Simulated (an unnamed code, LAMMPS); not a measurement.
# Charge trapping in glassy 57SiO2-27Al2O3-16BaO (mol %) (149 atoms)

Aim: add and remove one electron in glassy 57SiO2-27Al2O3-16BaO (mol %) (149 atoms), with atoms held and relaxed, and read trapping energy and localisation.

Main program and level: unnamed code; Kohn-Sham DFT, PBE, PAW (set soft_1), plane waves.

**1. The structure**

The cell holds 149 atoms: 25 Si, 24 Al, 7 Ba and 93 O. Cell: a = 12.287 Å, b = 12.287 Å, c = 12.287 Å, α = 90.0°, β = 90.0°, γ = 90.0°. 149 atoms (25 Si, 24 Al, 7 Ba, 93 O) placed at random at 3.4 g/cm³, melted at 4000 K for 10 ps at fixed volume with the Morse and Coulomb pair potential with partial charges (Pedone, Malavasi, Menziani, Cormack and Segre, J. Phys. Chem. B 110, 11780 (2006)). Quenched from 4000 K to 300 K at 25 K/ps and fixed volume, held 5 ps.

What the set-up can't give: The quench rate of 25 K/ps is many orders above laboratory rates, so the cell is likely richer in defects and strain than a real sample. The network of bonds at the start is that of the classical potential that made the cell, and needn't be the one that DFT or experiment would give. The Brillouin zone is sampled at Γ only, in a cell whose shortest periodic width is 12 Å. The levels lack spin–orbit coupling, which is large for the heavy elements here.

**2. Single point at the start**

The forces at the start show how far the geometry lies from a minimum of this functional.

input.yaml reads:

```yaml
crystal:
  lattice:
    - [12.2866, 0.0, 0.0]
    - [0.0, 12.2866, 0.0]
    - [0.0, 0.0, 12.2866]
  atoms:
    - { symbol: Si, position: [0.21718, 0.85645, 0.61604] }
    - { symbol: Si, position: [0.63965, 0.77776, 0.15884] }
    - { symbol: Si, position: [0.43428, 0.96216, 0.67604] }
    - { symbol: Si, position: [0.99388, 0.77292, 0.74085] }
    - { symbol: Si, position: [0.24228, 0.45895, 0.06451] }
    - { symbol: Si, position: [0.04476, 0.18605, 0.3817] }
    - { symbol: Si, position: [0.13762, 0.37212, 0.84587] }
    - { symbol: Si, position: [0.22105, 0.76784, 0.36945] }
    - { symbol: Si, position: [0.45024, 0.82332, 0.88001] }
    - { symbol: Si, position: [0.18957, 0.63197, 0.70217] }
    - { symbol: Si, position: [0.43377, 0.56082, 0.94628] }
    - { symbol: Si, position: [0.26196, 0.14771, 0.11151] }
    - { symbol: Si, position: [0.97658, 0.78294, 0.15609] }
    - { symbol: Si, position: [0.83757, 0.42465, 0.31196] }
    - { symbol: Si, position: [0.35528, 0.19781, 0.34974] }
    - { symbol: Si, position: [0.66119, 0.55158, 0.03421] }
    - { symbol: Si, position: [0.75284, 0.65874, 0.82698] }
    - { symbol: Si, position: [0.27958, 0.42692, 0.4498] }
    - { symbol: Si, position: [0.64362, 0.70624, 0.40165] }
    - { symbol: Si, position: [0.80873, 0.34227, 0.08417] }
    - { symbol: Si, position: [0.72743, 0.32242, 0.78606] }
    - { symbol: Si, position: [0.7809, 0.1136, 0.44471] }
    - { symbol: Si, position: [0.97327, 0.71728, 0.3936] }
    - { symbol: Si, position: [0.07137, 0.15686, 0.78816] }
    - { symbol: Si, position: [0.8857, 0.38153, 0.56403] }
    - { symbol: Al, position: [0.84366, 0.1303, 0.90678] }
    - { symbol: Al, position: [0.78541, 0.86044, 0.977] }
    - { symbol: Al, position: [0.12922, 0.97624, 0.24243] }
    - { symbol: Al, position: [0.62808, 0.99719, 0.89312] }
    - { symbol: Al, position: [0.60021, 0.4662, 0.34589] }
    - { symbol: Al, position: [0.8634, 0.13187, 0.66889] }
    - { symbol: Al, position: [0.59674, 0.23274, 0.29841] }
    [... 111 atom lines left out ...]
    - { symbol: O, position: [0.08872, 0.67828, 0.77192] }
    - { symbol: O, position: [0.94978, 0.12991, 0.00908] }
    - { symbol: O, position: [0.32739, 0.186, 0.21886] }
    - { symbol: O, position: [0.75345, 0.78592, 0.8675] }
    - { symbol: O, position: [0.75107, 0.19425, 0.78975] }
    - { symbol: O, position: [0.75696, 0.24094, 0.01688] }
kpoints:
  mp_grid: { grid: [1, 1, 1] }
hamiltonian:
  xc: pbe
  pseudopotentials: { kind: paw, paw: { folder: soft_1 } }
scf:
  occupations: { method: gaussian, width: 0.025 }
output:
  forces: true
```

Launch:

```
dft run input.yaml --threads 4 --pin off --max-ram 8192MiB --backend cpu --events-out ev --progress --plain --runs-dir out
```

Numbers of over 12 decimals in the logs are rounded to 6 here.

Log:

```text
[...]
Pseudopotentials: kind: paw
Pseudopotential: Si, paw, valence charge 4, recommended cutoff 420 eV (normal), soft_1/Si.paw
Pseudopotential: Al, paw, valence charge 3, recommended cutoff 420 eV (normal), soft_1/Al.paw
Pseudopotential: Ba, paw, valence charge 10, recommended cutoff 420 eV (normal), soft_1/Ba.paw
Pseudopotential: O, paw, valence charge 6, recommended cutoff 420 eV (normal), soft_1/O.paw
[...]
Crystal: 149 atoms, lattice volume = 1854.792 Å³
Basis set: ecut = 420 eV, 36257 PW (Γ), exchange–correlation on 180×180×180 points (8 copies of the dense FFT grid, shifted against one another)
Bands: 549, of which v1, the nominal top of the filled ones, is band 400 counted from 1 (399 counted from 0)
Symmetry: 1 space group operations
Space group: P1 (ITA 1), of the structure as read, at distance tolerance 1.2e-4 Å
k-points: 1
[...]
Initial density: superposition of atomic densities (chi_scale 0.1, normalization cell, long waves 41 % of neutral atoms (reshape's long-wave potential 1.41 eV rms, cloud 2.81 Å wide))
Initial wavefunctions: pseudopotential atomic-orbital guess
[...]
SCF iter   1: F=—  HF=-123467.029615 eV  |F-HF|=—  |Δ(HF+E_count)|=         —  Δρ=1.12e-1  dr2=2.60e2  ethr=3.10e-3  ⟨swp⟩=8.0  Hψ=2910  notcnv=0  defer=122
preconditioner: auto → Resta (q_TF=auto, 2.372 Å⁻¹)  ε∞=3.9  [insulator: Δε(μ)=0.952 eV  Ē_g=14.088 eV  σ=0.025 eV  W_gap=1.00  n_scr=436 (ndim 8)  ℏωp=24.2 eV  f_vac=0.004  D(μ)=0.00/eV (n_scr^D=0)  ε∞_Penn≈3.9]
SCF iter   2: F=—  HF=-123400.266225 eV  |F-HF|=—  |Δ(HF+E_count)|=    6.68e1  Δρ=4.25e-2  dr2=3.97e1  ethr=3.10e-3  ⟨swp⟩=3.0  Hψ=1041  notcnv=0  defer=141
SCF iter   3: F=—  HF=-123391.964977 eV  |F-HF|=—  |Δ(HF+E_count)|=    8.30e0  Δρ=1.98e-2  dr2=1.15e1  ethr=3.10e-3  ⟨swp⟩=3.0  Hψ=1352  notcnv=0  defer=145
SCF iter   4: F=—  HF=-123389.453142 eV  |F-HF|=—  |Δ(HF+E_count)|=    2.51e0  Δρ=4.20e-3  dr2=5.49e-1  ethr=1.44e-3  ⟨swp⟩=6.0  Hψ=1450  notcnv=0  defer=145
SCF iter   5: F=—  HF=-123389.428220 eV  |F-HF|=—  |Δ(HF+E_count)|=   2.49e-2  Δρ=1.91e-3  dr2=9.86e-2  ethr=6.86e-5  ⟨swp⟩=5.0  Hψ=735  notcnv=0  defer=60
automatic band count: iteration 5 solves 464 bands in place of 549: the levels show a gap, and the empty bands left out lie too high to hold charge; the band table lists the bands solved (type scf.n_extra_bands for more)
SCF iter   6: F=—  HF=-123389.427842 eV  |F-HF|=—  |Δ(HF+E_count)|=   3.78e-4  Δρ=4.40e-4  dr2=5.78e-3  ethr=1.23e-5  ⟨swp⟩=3.0  Hψ=837  notcnv=0  defer=60
SCF iter   7: F=—  HF=-123389.428821 eV  |F-HF|=—  |Δ(HF+E_count)|=   9.78e-4  Δρ=2.14e-4  dr2=9.64e-4  ethr=7.23e-7  ⟨swp⟩=2.0  Hψ=766  notcnv=0  defer=60
[...]
SCF iter  11: F=—  HF=-123389.432925 eV  |F-HF|=—  |Δ(HF+E_count)|=   1.91e-7  Δρ=2.71e-6  dr2=1.91e-7  ethr=3.57e-10  ⟨swp⟩=2.0  Hψ=796  notcnv=0  defer=60
SCF iter  12: F=-123389.432925 eV  HF=-123389.432925 eV  |F-HF|=9.95e-9  |Δ(HF+E_count)|=   5.96e-8  Δρ=1.24e-6  dr2=2.55e-8  ethr=1.25e-11  ⟨swp⟩=4.0  Hψ=1561  notcnv=0
SCF 1 converged in 12 iterations: F = -123389.432925 eV  dr2 = 2.55e-8
[...]
SCF converged after 12 iterations
Free energy (F): -123389.432925 eV
Harris-Foulkes:  -123389.432925 eV  (|F-HF|=9.95e-9)
Internal energy: -123389.432925 eV  (E = F + TS)
E sigma→0 (E₀):  -123389.432925 eV
Fermi energy:    7.325861 eV
--- Per-component energies (eV) ---
[...]
Σ components = -123389.432925   (vs F -123389.432925, Δ=0.00e0)
--- Forces (eV/Å), atoms counted from 1 ---
  atom   1  Si    -1.97324648    -1.16517018    -0.80186296
  atom   2  Si    -1.11920278    -1.69972486     0.97879818
  atom   3  Si     1.78998068    -0.92441060     2.63192171
  atom   4  Si     2.18120748     0.77941653     1.73197105
[...]
atom 149  O     -0.70568541    -1.29698778    -0.21964813
  max |Σ_I F_I| component: 1.39e-4 eV/Å
```

The job ended after 26 s (4 threads of Intel Xeon Platinum 8488C (Sapphire Rapids), shared host; peak memory 3 GiB; 85 s of CPU time).

Reading the cycles: dr2 is the Hartree energy of the density residual (eV), the measure of convergence; HF is the Harris–Foulkes estimate of the energy, which meets the free energy F at convergence.

The r.m.s. force at the start is 1.2 eV/Å.

**3. Relaxation**

With the cell held, the atoms are moved downhill towards a nearby minimum.

input.yaml reads:

```yaml
crystal:
  lattice:
    - [12.2866, 0.0, 0.0]
    - [0.0, 12.2866, 0.0]
    - [0.0, 0.0, 12.2866]
  atoms:
    [... the 149 atom lines of step 2 ...]
kpoints:
  mp_grid: { grid: [1, 1, 1] }
hamiltonian:
  xc: pbe
  pseudopotentials: { kind: paw, paw: { folder: soft_1 } }
scf:
  occupations: { method: gaussian, width: 0.025 }
output:
  forces: true
relax:
  f_tol: 0.05
  max_steps: 120
```

Log:

```text
[...]
Crystal: 149 atoms, lattice volume = 1854.792 Å³
Basis set: ecut = 420 eV, 36257 PW (Γ), exchange–correlation on 180×180×180 points (8 copies of the dense FFT grid, shifted against one another)
Bands: 549, of which v1, the nominal top of the filled ones, is band 400 counted from 1 (399 counted from 0)
Symmetry: 1 space group operations
[...]
k-points: 1
[...]
SCF iter   1: F=—  HF=-123467.029613 eV  |F-HF|=—  |Δ(HF+E_count)|=         —  Δρ=1.12e-1  dr2=2.60e2  ethr=3.10e-3  ⟨swp⟩=8.0  Hψ=2910  notcnv=0  defer=122
[...]
SCF iter   8: F=—  HF=-123389.432931 eV  |F-HF|=—  |Δ(HF+E_count)|=   4.36e-5  Δρ=9.52e-5  dr2=1.54e-4  ethr=1.21e-7  ⟨swp⟩=2.0  Hψ=941  notcnv=0  defer=145
SCF iter   9: F=-123389.432920 eV  HF=-123389.432923 eV  |F-HF|=2.93e-6  |Δ(HF+E_count)|=   7.85e-6  Δρ=2.21e-5  dr2=1.18e-5  ethr=7.81e-9  ⟨swp⟩=2.0  Hψ=1747  notcnv=0
SCF 1 converged in 9 iterations: F = -123389.432920 eV  dr2 = 1.18e-5
[...]
relax step   1: F+E_penalty+E_count = -123389.43291980 eV  Δ(F+E_penalty+E_count) = +0.000e0 eV  max|allowed force component| = 4.376e0 eV/Å  Δτ_max = 0.0000 Å  (9 SCF iters, dr2 threshold 6.25e-5 eV, accepted)
[...]
relax step   2: F+E_penalty+E_count = -123394.78283432 eV  Δ(F+E_penalty+E_count) = -5.350e0 eV  max|allowed force component| = 2.596e0 eV/Å  Δτ_max = 0.1974 Å  (6 SCF iters, dr2 threshold 1.00e-4 eV, accepted)
[...]
relax step   3: F+E_penalty+E_count = -123398.94665582 eV  Δ(F+E_penalty+E_count) = -4.164e0 eV  max|allowed force component| = 9.968e-1 eV/Å  Δτ_max = 0.1927 Å  (7 SCF iters, dr2 threshold 1.00e-4 eV, accepted)
relax step   4: F+E_penalty+E_count = -123400.03235657 eV  Δ(F+E_penalty+E_count) = -1.086e0 eV  max|allowed force component| = 6.320e-1 eV/Å  Δτ_max = 0.2000 Å  (7 SCF iters, dr2 threshold 1.00e-4 eV, accepted)
relax step   5: F+E_penalty+E_count = -123400.32753976 eV  Δ(F+E_penalty+E_count) = -2.952e-1 eV  max|allowed force component| = 3.954e-1 eV/Å  Δτ_max = 0.1950 Å  (6 SCF iters, dr2 threshold 5.89e-5 eV, accepted)
relax step   6: F+E_penalty+E_count = -123400.31871330 eV  Δ(F+E_penalty+E_count) = +8.826e-3 eV  max|allowed force component| = 8.935e-1 eV/Å  Δτ_max = 0.2000 Å  (7 SCF iters, dr2 threshold 6.12e-5 eV, rejected (line search))
relax step   7: F+E_penalty+E_count = -123400.59889760 eV  Δ(F+E_penalty+E_count) = -2.714e-1 eV  max|allowed force component| = 2.184e-1 eV/Å  Δτ_max = 0.0965 Å  (10 SCF iters, accepted)
relax step   8: F+E_penalty+E_count = -123400.75375736 eV  Δ(F+E_penalty+E_count) = -1.549e-1 eV  max|allowed force component| = 2.172e-1 eV/Å  Δτ_max = 0.1000 Å  (7 SCF iters, dr2 threshold 1.46e-5 eV, accepted)
relax step   9: F+E_penalty+E_count = -123400.93744522 eV  Δ(F+E_penalty+E_count) = -1.837e-1 eV  max|allowed force component| = 3.043e-1 eV/Å  Δτ_max = 0.1461 Å  (7 SCF iters, dr2 threshold 1.44e-5 eV, accepted)
relax step  10: F+E_penalty+E_count = -123401.09719410 eV  Δ(F+E_penalty+E_count) = -1.597e-1 eV  max|allowed force component| = 2.899e-1 eV/Å  Δτ_max = 0.2000 Å  (7 SCF iters, dr2 threshold 9.15e-5 eV, accepted)
relax step  11: F+E_penalty+E_count = -123401.14141372 eV  Δ(F+E_penalty+E_count) = -4.422e-2 eV  max|allowed force component| = 2.768e-1 eV/Å  Δτ_max = 0.1480 Å  (6 SCF iters, dr2 threshold 7.63e-5 eV, accepted)
relax step  12: F+E_penalty+E_count = -123401.19963078 eV  Δ(F+E_penalty+E_count) = -5.822e-2 eV  max|allowed force component| = 1.794e-1 eV/Å  Δτ_max = 0.0551 Å  (6 SCF iters, dr2 threshold 6.95e-5 eV, accepted)
relax step  13: F+E_penalty+E_count = -123401.23704072 eV  Δ(F+E_penalty+E_count) = -3.741e-2 eV  max|allowed force component| = 2.106e-1 eV/Å  Δτ_max = 0.2000 Å  (7 SCF iters, dr2 threshold 1.35e-5 eV, accepted)
relax step  14: F+E_penalty+E_count = -123401.26502012 eV  Δ(F+E_penalty+E_count) = -2.798e-2 eV  max|allowed force component| = 1.600e-1 eV/Å  Δτ_max = 0.0619 Å  (6 SCF iters, dr2 threshold 1.86e-5 eV, accepted)
relax step  15: F+E_penalty+E_count = -123401.12617179 eV  Δ(F+E_penalty+E_count) = +1.388e-1 eV  max|allowed force component| = 5.456e-1 eV/Å  Δτ_max = 0.2000 Å  (7 SCF iters, dr2 threshold 1.48e-5 eV, rejected (line search))
relax step  16: F+E_penalty+E_count = -123401.27345284 eV  Δ(F+E_penalty+E_count) = -8.433e-3 eV  max|allowed force component| = 1.451e-1 eV/Å  Δτ_max = 0.0266 Å  (10 SCF iters, accepted)
relax step  17: F+E_penalty+E_count = -123401.26847445 eV  Δ(F+E_penalty+E_count) = +4.978e-3 eV  max|allowed force component| = 1.933e-1 eV/Å  Δτ_max = 0.0824 Å  (6 SCF iters, dr2 threshold 1.22e-5 eV, rejected (line search))
relax step  18: F+E_penalty+E_count = -123401.27905096 eV  Δ(F+E_penalty+E_count) = -5.598e-3 eV  max|allowed force component| = 7.713e-2 eV/Å  Δτ_max = 0.0298 Å  (8 SCF iters, accepted)
relax step  19: F+E_penalty+E_count = -123401.26981023 eV  Δ(F+E_penalty+E_count) = +9.241e-3 eV  max|allowed force component| = 9.186e-2 eV/Å  Δτ_max = 0.0500 Å  (9 SCF iters, rejected (line search))
[...]
relax step  20: F+E_penalty+E_count = -123401.28077777 eV  Δ(F+E_penalty+E_count) = -1.727e-3 eV  max|allowed force component| = 1.603e-2 eV/Å  Δτ_max = 0.0138 Å  (8 SCF iters, accepted)
SCF converged after 8 iterations
Free energy (F): -123401.280778 eV
[...]
Internal energy: -123401.280778 eV  (E = F + TS)
E sigma→0 (E₀):  -123401.280778 eV
Fermi energy:    7.230606 eV
[...]
Σ components = -123401.280778   (vs F -123401.280778, Δ=0.00e0)
--- Forces (eV/Å), atoms counted from 1 ---
  atom   1  Si     0.00301556     0.00417871    -0.00404167
  atom   2  Si    -0.00579450    -0.00772229    -0.00310952
  atom   3  Si    -0.00627854    -0.00304982    -0.00112722
  atom   4  Si    -0.01003507     0.00336473    -0.00235486
[...]
atom 149  O     -0.00392479     0.00285180     0.00163019
  max |Σ_I F_I| component: 6.95e-5 eV/Å
--- Relaxed structure (20 steps of the walk, 16 accepted, 0 SCFs on fresh bases) ---
  F+E_penalty+E_count = -123401.28077777 eV   max|allowed force component| = 1.603e-2 eV/Å
  atoms:
    - { symbol: Si, position: [0.206413, 0.873030, 0.607183] }
    - { symbol: Si, position: [0.652184, 0.774786, 0.154041] }
    - { symbol: Si, position: [0.429608, 0.957639, 0.677010] }
    - { symbol: Si, position: [0.990501, 0.773827, 0.744880] }
[...]
- { symbol: O, position: [0.759880, 0.229343, 0.024031] }
```

Wall time 4.4 min (4 threads); peak memory 3 GiB; 17 min of CPU time.

The relaxation converged after 20 steps, 11.8 eV below its start, with a largest force component of 0.016 eV/Å.

[end of part 1 of 4]

[Logs are printed without paths, hosts, clocks, repeated set-up lines and the standing remarks that a program may print on its own settings, such as how far it seeks lower states.]

[Hosts, paths, dates, database ids (printed as entryN), source tags and the programs' standing remarks are cut or masked in the printed files.]
